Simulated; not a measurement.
# S_i (6-fold void) (−2) in a 54-atom cell of ZnS (F-43m)

One charge state (−2) of a self-interstitial in ZnS (F-43m), run in a cell of 54 host atoms with 1 S put in.

Method: plane-wave PAW DFT, r2SCAN and PBEsol; relaxation and single points of a defect supercell at fixed charge in a uniform background.

## Step 1: The structure

The cell holds 55 atoms: 27 Zn and 28 S. Cell: a = 11.435 Å, b = 11.435 Å, c = 11.435 Å, α = 60.0°, β = 60.0°, γ = 60.0°. It derives from ZnS (space group F-43m). Nearest the centre at fractional (0.125, 0.292, 0.792): S55 at 0.00 Å, Zn7 at 2.23 Å, S6 at 2.23 Å, Zn29 at 2.23 Å, S42 at 2.23 Å, S4 at 2.23 Å, Zn11 at 2.23 Å, S48 at 3.50 Å. The cell carries charge −2.

Coordinates:

```xyz
55
Lattice="0.0000 8.0855 8.0855 8.0855 0.0000 8.0855 8.0855 8.0855 0.0000" Properties=species:S:1:pos:R:3 pbc="T T T"
Zn    0.0000    0.0000    0.0000
S     4.0427    4.0427    4.0427
Zn    2.6952    2.6952    0.0000
S     6.7379    6.7379    4.0427
Zn    5.3903    5.3903    0.0000
S     9.4331    9.4331    4.0427
Zn    2.6952    0.0000    2.6952
S     6.7379    4.0427    6.7379
Zn    5.3903    2.6952    2.6952
S     9.4331    6.7379    6.7379
Zn    8.0855    5.3903    2.6952
S    12.1282    9.4331    6.7379
Zn    5.3903    0.0000    5.3903
S     9.4331    4.0427    9.4331
Zn    8.0855    2.6952    5.3903
S    12.1282    6.7379    9.4331
Zn   10.7806    5.3903    5.3903
S    14.8234    9.4331    9.4331
Zn    0.0000    2.6952    2.6952
S     4.0427    6.7379    6.7379
Zn    2.6952    5.3903    2.6952
S     6.7379    9.4331    6.7379
Zn    5.3903    8.0855    2.6952
S     9.4331   12.1282    6.7379
Zn    2.6952    2.6952    5.3903
S     6.7379    6.7379    9.4331
Zn    5.3903    5.3903    5.3903
S     9.4331    9.4331    9.4331
Zn    8.0855    8.0855    5.3903
S    12.1282   12.1282    9.4331
Zn    5.3903    2.6952    8.0855
S     9.4331    6.7379   12.1282
Zn    8.0855    5.3903    8.0855
S    12.1282    9.4331   12.1282
Zn   10.7806    8.0855    8.0855
S    14.8234   12.1282   12.1282
Zn    0.0000    5.3903    5.3903
S     4.0427    9.4331    9.4331
Zn    2.6952    8.0855    5.3903
S     6.7379   12.1282    9.4331
Zn    5.3903   10.7806    5.3903
S     9.4331   14.8234    9.4331
Zn    2.6952    5.3903    8.0855
S     6.7379    9.4331   12.1282
Zn    5.3903    8.0855    8.0855
S     9.4331   12.1282   12.1282
Zn    8.0855   10.7806    8.0855
S    12.1282   14.8234   12.1282
Zn    5.3903    5.3903   10.7806
S     9.4331    9.4331   14.8234
Zn    8.0855    8.0855   10.7806
S    12.1282   12.1282   14.8234
Zn   10.7806   10.7806   10.7806
S    14.8234   14.8234   14.8234
S     8.7593    7.4117    3.3690
```

Known beforehand: the electronic dielectric constant, 6.09, and the static one, 9.21, computed on the host (DFPT, PBEsol, on the r2SCAN cell), and a cell off the functional's own equilibrium shifts the ionic part.

The cell's shortest repeat is 11.4 Å.

## Step 2: Relaxing the atoms, r2SCAN

Random displacements of about 0.05 Å break the site symmetry at the start, so that the relaxation can reach a distorted minimum if there is one. Forces are taken at one point at (¼, ¼, ¼). The cell holds 2 electrons more than the neutral one, with a uniform background that keeps it neutral on the whole.

Contents of qm2.relax/input.yaml:

```yaml
crystal:
  lattice:
    - [0.0, 2.69516123, 2.69516123]
    - [2.69516123, 0.0, 2.69516123]
    - [2.69516123, 2.69516123, 0.0]
  atoms:
    - { symbol: Zn, position: [0.0, 0.0, 0.0] }
    - { symbol: S, position: [0.75, 0.75, 0.75] }
  supercell: [3, 3, 3]
  defects:
    - { interstitial: { symbol: S, position: [0.125, 0.291667, 0.791667] } }
total_charge: -2
basis:
  ecutwfc: 500
  xc_grid: 2
hamiltonian:
  xc: r2scan
  pseudopotentials: { kind: paw, paw: { folder: soft_1 } }
kpoints:
  mp_grid: { grid: [1, 1, 1], shift: [0.25, 0.25, 0.25] }
scf:
  occupations: { method: fixed }
  max_iter: 60
output:
  forces: true
  charged_corrections: { epsilon: 6.09, static_epsilon: 9.21 }
relax:
  f_tol: 0.02
  max_steps: 80
  random_displacement: { amplitude: 0.05, seed: 4808 }
checkpoint:
  write: "../qm2.relax.run"
  compress: false
  write_wavefunctions: true
  write_every: 100000
```

Run with:

```bash
$ dft run input.yaml --threads 8 --pin off --max-ram 15073MiB --backend cpu --events-out ev --progress --plain --runs-dir out
```

Numbers of over 12 decimals in the logs are rounded to 6 here.

Log:

```text
[... repeated set-up lines and file paths are left out, and long positions are rounded to six places ...]
Engine: dft, aarch64-unknown-linux-gnu
Pseudopotentials: kind: paw
Pseudopotential: Zn, paw, valence charge 12, recommended cutoff 500 eV (meta_gga), soft_1/Zn.paw
Pseudopotential: S, paw, valence charge 6, recommended cutoff 500 eV (meta_gga), soft_1/S.paw
Functional definition: r2SCAN
  parameter k0 = 0.174
  parameter k1 = 0.065
  parameter a1 = 4.9479
  exchange = r2scan_x(k0 = k0, k1 = k1, a1 = a1)
  correlation = r2scan_c
Crystal: 55 atoms, lattice volume = 1057.178 Å³
Basis set: ecut = 500 eV, 26813 PW (Γ), exchange–correlation on 180×180×180 points (8 copies of the dense FFT grid, shifted against one another)
Bands: 302, of which v1, the nominal top of the filled ones, is band 247 counted from 1 (246 counted from 0)
Symmetry: 1 space group operations
k-points: 1
Non-local potential: Zn, projectors of the file, l = 0: 2, l = 1: 2, l = 2: 3, l = 3: 1
Non-local potential: S, projectors of the file, l = 0: 2, l = 1: 2, l = 2: 1
PAW form: soft (Blöchl's): semilocal exchange-correlation on the pseudo side does not see the compensation charge
PAW frozen core: Zn, regenerated for the run's functional (the file was generated under x = pbe(κ = 0.804, μ = 0.219515), c = pbe(β = 0.066725))
PAW frozen core: S, regenerated for the run's functional (the file was generated under x = pbe(κ = 0.804, μ = 0.219515), c = pbe(β = 0.066725))
PAW one-centre angular grid: Zn, 590 points (default); XC on 160 Gauss nodes
PAW one-centre angular grid: S, 302 points (default); XC on 160 Gauss nodes
Initial density: superposition of atomic densities (chi_scale 0.1, normalization cell, long waves kept (reshape's long-wave potential 0.16 eV rms))
Initial wavefunctions: pseudopotential atomic-orbital guess
Functional: x = r2scan, c = r2scan; τ floored in thin density (d = 2e-4 eV/Å³)
iter 1 solved again at ethr=2.24e-3 eV; its pass at ethr=3.10e-3 eV (dr2=1.11e1 eV) is discarded
SCF iter   1: F=—  HF=-115180.720258 eV  |F-HF|=—  |Δ(HF+E_count)|=         —  Δρ=4.00e-2  dr2=1.12e1  dr2_τ=5.16e-1  ethr=2.24e-3  ⟨swp⟩=1.0  Hψ=1449  notcnv=0  defer=46
preconditioner: auto → Resta (q_TF=auto, 2.403 Å⁻¹)  ε∞=5.7  [insulator: Δε(μ)=0.152 eV  Ē_g=11.670 eV  n_scr=258 (ndim 8)  ℏωp=25.4 eV  f_vac=0.000  ε∞_Penn≈5.7]
SCF iter   2: F=—  HF=-115181.026704 eV  |F-HF|=—  |Δ(HF+E_count)|=   3.06e-1  Δρ=1.88e-2  dr2=3.08e0  dr2_τ=2.95e-2  ethr=2.24e-3  ⟨swp⟩=3.0  Hψ=501  notcnv=0  defer=52
SCF iter   3: F=—  HF=-115181.535661 eV  |F-HF|=—  |Δ(HF+E_count)|=   5.09e-1  Δρ=1.29e-2  dr2=9.59e-1  dr2_τ=1.26e-2  ethr=6.23e-4  ⟨swp⟩=2.0  Hψ=477  notcnv=0  defer=53
SCF iter   4: F=—  HF=-115181.253154 eV  |F-HF|=—  |Δ(HF+E_count)|=   2.83e-1  Δρ=2.46e-3  dr2=4.90e-2  dr2_τ=9.74e-4  ethr=1.94e-4  ⟨swp⟩=2.0  Hψ=558  notcnv=0  defer=53
SCF iter   5: F=—  HF=-115181.263278 eV  |F-HF|=—  |Δ(HF+E_count)|=   1.01e-2  Δρ=5.57e-4  dr2=6.46e-3  dr2_τ=1.87e-4  ethr=9.91e-6  ⟨swp⟩=3.0  Hψ=479  notcnv=0  defer=53
SCF iter   6: F=—  HF=-115181.270129 eV  |F-HF|=—  |Δ(HF+E_count)|=   6.85e-3  Δρ=1.87e-3  dr2=1.37e-1  dr2_τ=1.91e-3  ethr=1.31e-6  ⟨swp⟩=3.0  Hψ=553  notcnv=0  defer=53  recentre
SCF iter   7: F=—  HF=-115181.264853 eV  |F-HF|=—  |Δ(HF+E_count)|=   5.28e-3  Δρ=2.07e-4  dr2=7.63e-4  dr2_τ=1.06e-5  ethr=1.31e-6  ⟨swp⟩=3.0  Hψ=506  notcnv=0  defer=53
SCF iter   8: F=—  HF=-115181.265012 eV  |F-HF|=—  |Δ(HF+E_count)|=   1.59e-4  Δρ=1.36e-4  dr2=1.60e-4  dr2_τ=3.18e-6  ethr=1.54e-7  ⟨swp⟩=2.0  Hψ=476  notcnv=0  defer=53
SCF iter   9: F=—  HF=-115181.264990 eV  |F-HF|=—  |Δ(HF+E_count)|=   2.18e-5  Δρ=3.59e-5  dr2=1.72e-5  dr2_τ=4.41e-7  ethr=3.23e-8  ⟨swp⟩=2.0  Hψ=476  notcnv=0  defer=53
SCF iter  10: F=-115181.264983 eV  HF=-115181.264987 eV  |F-HF|=4.48e-6  |Δ(HF+E_count)|=   2.54e-6  Δρ=1.99e-5  dr2=5.36e-6  dr2_τ=1.54e-7  ethr=2.02e-9  ⟨swp⟩=5.0  Hψ=1267  notcnv=0
SCF 1 converged in 10 iterations: F = -115181.264983 eV  dr2 = 5.36e-6
  greatest PAW one-centre occupation: 0.985 electrons in one spin orbital (limit 2), on the Zn atom at site 6 (counted from 0), in its partial waves of l = 2
relax step   1: F+E_penalty+E_count = -115181.26498280 eV  Δ(F+E_penalty+E_count) = +0.000e0 eV  max|allowed force component| = 6.252e0 eV/Å  Δτ_max = 0.0000 Å  (10 SCF iters, dr2 threshold 1.00e-5 eV, accepted)
[... the SCF cycles and remarks between the steps are left out from here to the last step ...]
relax step   2: F+E_penalty+E_count = -115184.85323104 eV  Δ(F+E_penalty+E_count) = -3.588e0 eV  max|allowed force component| = 4.389e0 eV/Å  Δτ_max = 0.1958 Å  (6 SCF iters, dr2 threshold 1.00e-4 eV, accepted)
relax step   3: F+E_penalty+E_count = -115186.62007804 eV  Δ(F+E_penalty+E_count) = -1.767e0 eV  max|allowed force component| = 1.477e0 eV/Å  Δτ_max = 0.1949 Å  (6 SCF iters, dr2 threshold 1.00e-4 eV, accepted)
relax step   4: F+E_penalty+E_count = -115187.11910549 eV  Δ(F+E_penalty+E_count) = -4.990e-1 eV  max|allowed force component| = 3.292e-1 eV/Å  Δτ_max = 0.1654 Å  (6 SCF iters, dr2 threshold 1.00e-4 eV, accepted)
relax step   5: F+E_penalty+E_count = -115187.28138459 eV  Δ(F+E_penalty+E_count) = -1.623e-1 eV  max|allowed force component| = 3.272e-1 eV/Å  Δτ_max = 0.2000 Å  (8 SCF iters, dr2 threshold 6.77e-6 eV, accepted)
relax step   6: F+E_penalty+E_count = -115187.41817626 eV  Δ(F+E_penalty+E_count) = -1.368e-1 eV  max|allowed force component| = 2.740e-1 eV/Å  Δτ_max = 0.1962 Å  (7 SCF iters, dr2 threshold 6.69e-6 eV, accepted)
relax step   7: F+E_penalty+E_count = -115187.49132375 eV  Δ(F+E_penalty+E_count) = -7.315e-2 eV  max|allowed force component| = 4.677e-1 eV/Å  Δτ_max = 0.1958 Å  (6 SCF iters, dr2 threshold 5.26e-5 eV, accepted)
relax step   8: F+E_penalty+E_count = -115187.64035819 eV  Δ(F+E_penalty+E_count) = -1.490e-1 eV  max|allowed force component| = 2.507e-1 eV/Å  Δτ_max = 0.2000 Å  (6 SCF iters, dr2 threshold 1.00e-4 eV, accepted)
relax step   9: F+E_penalty+E_count = -115187.71624096 eV  Δ(F+E_penalty+E_count) = -7.588e-2 eV  max|allowed force component| = 3.793e-2 eV/Å  Δτ_max = 0.1743 Å  (6 SCF iters, dr2 threshold 1.81e-5 eV, accepted)
relax step  10: F+E_penalty+E_count = -115187.71188080 eV  Δ(F+E_penalty+E_count) = +4.360e-3 eV  max|allowed force component| = 8.995e-2 eV/Å  Δτ_max = 0.0597 Å  (9 SCF iters, rejected (line search))
relax step  11: F+E_penalty+E_count = -115187.71973752 eV  Δ(F+E_penalty+E_count) = -3.497e-3 eV  max|allowed force component| = 3.065e-2 eV/Å  Δτ_max = 0.0290 Å  (8 SCF iters, accepted)
SCF iter   1: F=—  HF=-115187.697706 eV  |F-HF|=—  |Δ(HF+E_count)|=         —  Δρ=8.32e-4  dr2=3.69e-3  dr2_τ=2.42e-2  ethr=5.83e-6  ⟨swp⟩=6.0  Hψ=913  notcnv=0  defer=53
SCF iter   2: F=—  HF=-115187.719110 eV  |F-HF|=—  |Δ(HF+E_count)|=   2.14e-2  Δρ=4.95e-4  dr2=1.14e-3  dr2_τ=3.09e-5  ethr=7.47e-7  ⟨swp⟩=3.0  Hψ=581  notcnv=0  defer=53
SCF iter   3: F=—  HF=-115187.719565 eV  |F-HF|=—  |Δ(HF+E_count)|=   4.55e-4  Δρ=1.86e-4  dr2=2.05e-4  dr2_τ=5.04e-6  ethr=2.31e-7  ⟨swp⟩=2.0  Hψ=473  notcnv=0  defer=53
SCF iter   4: F=—  HF=-115187.719658 eV  |F-HF|=—  |Δ(HF+E_count)|=   9.35e-5  Δρ=4.08e-5  dr2=1.48e-5  dr2_τ=2.41e-7  ethr=4.14e-8  ⟨swp⟩=2.0  Hψ=498  notcnv=0  defer=49
SCF iter   5: F=—  HF=-115187.720301 eV  |F-HF|=—  |Δ(HF+E_count)|=   6.43e-4  Δρ=2.45e-5  dr2=5.26e-6  dr2_τ=6.94e-8  ethr=3.00e-9  ⟨swp⟩=2.0  Hψ=472  notcnv=0  defer=49
SCF iter   6: F=—  HF=-115187.720300 eV  |F-HF|=—  |Δ(HF+E_count)|=   5.13e-7  Δρ=5.25e-6  dr2=4.67e-7  dr2_τ=7.51e-9  ethr=1.07e-9  ⟨swp⟩=2.0  Hψ=473  notcnv=0  defer=49
SCF iter   7: F=-115187.720300 eV  HF=-115187.720300 eV  |F-HF|=2.79e-9  |Δ(HF+E_count)|=   4.42e-8  Δρ=1.36e-6  dr2=2.35e-8  dr2_τ=5.10e-10  ethr=2.02e-11  ⟨swp⟩=5.0  Hψ=1202  notcnv=0
SCF 12 converged in 7 iterations: F = -115187.720300 eV  dr2 = 2.35e-8
relax step  12: F+E_penalty+E_count = -115187.72030025 eV  Δ(F+E_penalty+E_count) = -5.627e-4 eV  max|allowed force component| = 1.821e-2 eV/Å  Δτ_max = 0.0187 Å  (7 SCF iters, accepted)
NSCF: frozen V_eff on 1 k-points
the band table was solved once a step of the walk had ended and its energy, with any forces and stress, was formed, with the checks that follow a solve (1348 applications of the Hamiltonian). They found nothing against the state; [...]
iter 1 solved again at ethr=4.76e-12 eV; its pass at ethr=3.10e-3 eV (dr2=2.35e-8 eV) is discarded
SCF iter   1: F=—  HF=-115187.720300 eV  |F-HF|=—  |Δ(HF+E_count)|=         —  Δρ=1.36e-6  dr2=2.35e-8  dr2_τ=5.10e-10  ethr=4.76e-12  ⟨swp⟩=2.0  Hψ=1086  notcnv=0
SCF iter   2: F=-115187.720300 eV  HF=-115187.720300 eV  |F-HF|=7.57e-10  |Δ(HF+E_count)|=   1.28e-9  Δρ=9.38e-7  dr2=1.13e-8  dr2_τ=9.79e-11  ethr=4.76e-12  ⟨swp⟩=3.0  Hψ=773  notcnv=0
SCF 13 converged in 2 iterations: F = -115187.720300 eV  dr2 = 1.13e-8
NSCF: frozen V_eff on 1 k-points
the band table was solved once a step of the walk had ended and its energy, with any forces and stress, was formed, with the checks that follow a solve (932 applications of the Hamiltonian). They found nothing against the state; [...]
SCF converged after 2 iterations
Free energy (F): -115187.720300 eV
Harris-Foulkes:  -115187.720300 eV  (|F-HF|=7.57e-10)
Internal energy: -115187.720300 eV  (E = F + TS)
E sigma→0 (E₀):  -115187.720300 eV
Fermi energy:    6.961314 eV
--- Per-component energies (eV) ---
  E_band       = 66.715897
  E_kinetic    = 6964.693615
  E_local      = -61324.064220  (includes V_loc(G=0)·N_el)
  E_nonlocal   = 23289.711844
  E_hartree    = 23471.820184
  E_xc         = -4269.812874
  E_vxc        = -3922.776274  (∫ρ·V_xc dr)
  E_paw        = -69025.061346  (= ΣΔE_a)
  E_vpaw       = -12074.567475  (= ΣTr[D̂ρ^β])
  E_aug_tail   = 0.001900  (compensation charges beyond the density's cutoff)
  E_vtau       = 190.078690  (kinetic-family band-sum trace: ∫τ·v_τ [+ j·A + Jᵃ·Aᵃ] dr)
  E_ewald      = -34287.005279
  E_core_change = -8.004123  (= ΣΔE_core)
  E_smearing   = -0.000000  (= −TS)
  E_closure    = -0.000000  (closes the sum)
  E_deformation_potential = -24.269192  (in the stress; not in F)
  Σ components = -115187.720300   (vs F -115187.720300, Δ=0.00e0)
--- Forces (eV/Å), atoms counted from 1 ---
  atom   1  Zn    -0.00019953     0.00357209    -0.00256451
  atom   2  S     -0.00078065    -0.00331027     0.00115197
  [... 1 atom left out ...]
  atom   4  S      0.00312977    -0.00029976    -0.01162953
  [... 1 atom left out ...]
  atom   6  S     -0.00063461    -0.00840936    -0.00289566
  atom   7  Zn     0.00020232     0.01255321     0.00333384
  [... 2 atoms left out ...]
  atom  10  S      0.00725387     0.00106974    -0.00215853
  atom  11  Zn    -0.00192058     0.01552173    -0.00189763
  [... 5 atoms left out ...]
  atom  17  Zn    -0.00049139     0.00875445     0.00216273
  [... 11 atoms left out ...]
  atom  29  Zn     0.00111210     0.01242491    -0.00072472
  [... 12 atoms left out ...]
  atom  42  S     -0.01028483    -0.00362673     0.00206561
  [... 5 atoms left out ...]
  atom  48  S     -0.00186804     0.00449715     0.00716405
  [... 6 atoms left out ...]
  atom  55  S      0.00660423    -0.00710651     0.00426050
  max |Σ_I F_I| component: 1.28e-3 eV/Å
--- Charged-cell corrections in eV (Makov–Payne, q = -2.000 e, ε = 9.210) ---
  F (periodic)     = -115187.720300  (uncorrected; the corrections below are reported, never added to it)
  E_corr1          = +0.886569  (monopole, q²α_M/2εL)
  F Makov-Payne    = -115186.833731  (F + E_corr1; no measured alignment; for a localised charge, not one spread in a band: unchecked)
  no potential alignment in this run, which stands beside a crystal: run the host's input off dft write-host-input, and read the two finished runs by dft place-levels (neither reads a slab, a wire or a sheet, whose cell leaves a vacuum)
--- Band table (eV) ---
  k-point 0: bands = ["-8.0088", "-7.6121", "-7.4178", "-7.4135", [... 294 left out ...] "13.0969", "13.1610", "13.1644", "13.1995"]
--- Relaxed structure (12 steps of the walk, 11 accepted, 0 SCFs on fresh bases) ---
  F+E_penalty+E_count = -115187.72030025 eV   max|allowed force component| = 1.821e-2 eV/Å
  atoms:
    - { symbol: Zn, position: [-0.000990, -0.007911, 0.004309] }
    - { symbol: S, position: [0.249284, 0.247974, 0.251305] }
    [... 1 atom left out ...]
    - { symbol: S, position: [0.269507, 0.230536, 0.566467] }
    [... 1 atom left out ...]
    - { symbol: S, position: [0.268333, 0.227370, 0.935311] }
    - { symbol: Zn, position: [0.001346, 0.332766, -0.006198] }
    [... 2 atoms left out ...]
    - { symbol: S, position: [0.268446, 0.599066, 0.563434] }
    - { symbol: Zn, position: [0.003920, 0.335509, 0.671077] }
    [... 5 atoms left out ...]
    - { symbol: Zn, position: [0.001538, 0.657431, 0.668890] }
    [... 11 atoms left out ...]
    - { symbol: Zn, position: [0.326690, 0.332917, 0.668380] }
    [... 12 atoms left out ...]
    - { symbol: S, position: [0.899452, 0.230399, 0.936690] }
    [... 5 atoms left out ...]
    - { symbol: S, position: [0.896237, 0.599050, 0.935578] }
    [... 6 atoms left out ...]
    - { symbol: S, position: [0.084930, 0.415622, 0.752029] }
```

Elapsed: 3.6 min, on 8 threads of Arm Neoverse V1, shared host; peak memory 3 GiB; 27 min of CPU time.

Relaxation path:

```csv
step,energy less that of the first step (eV),largest force component (eV/Å)
1,0.0000,6.2520
2,-3.5882,4.3891
3,-5.3551,1.4769
4,-5.8541,0.3292
5,-6.0164,0.3272
6,-6.1532,0.2740
7,-6.2263,0.4677
8,-6.3754,0.2507
9,-6.4513,0.0379
10,-6.4469,0.0899
11,-6.4548,0.0307
12,-6.4553,0.0182
```

Relaxation step 10 was tried and not accepted.

The atoms that moved most (Å, from the sites as typed, ahead of the random displacement, the mean shift of all atoms taken out):

```csv
atom,dx,dy,dz,length
S55,0.682,-0.641,0.683,1.159
S6,-0.032,0.302,-0.030,0.306
S42,0.004,0.026,-0.293,0.295
S4,-0.293,0.025,0.005,0.294
S48,0.281,-0.009,-0.034,0.283
S10,-0.033,-0.008,0.281,0.283
S46,0.002,-0.270,0.001,0.270
Zn11,0.054,0.071,0.054,0.104
```

The largest force component ends at 0.0182 eV/Å, within the tolerance of 0.02 eV/Å. The energy fell by 6.46 eV, counted from the randomly displaced start.

Neighbours of S55 at the end:

| atom | distance (Å) |
| --- | --- |
| Zn29 | 2.258 |
| Zn7 | 2.258 |
| Zn17 | 2.258 |
| Zn11 | 2.260 |
| S6 | 2.965 |
| S10 | 2.968 |
| S48 | 2.968 |
| S4 | 2.997 |
| S42 | 2.997 |
| S46 | 2.998 |

(Part 1 of 2 ends here.)

[Logs are printed without paths, hosts, clocks, repeated set-up lines and the standing remarks that a program may print on its own settings, such as how far it seeks lower states.]

[Hosts, paths, dates, database ids (printed as entryN), source tags and the programs' standing remarks are cut or masked in the printed files.]

[A defect's name tells the site on which it was built; relaxed atoms can leave that site.]

[For some hosts the program warned that the k-mesh of the response run may be too coarse for force constants and the static dielectric constant; such warnings are not shown here.]
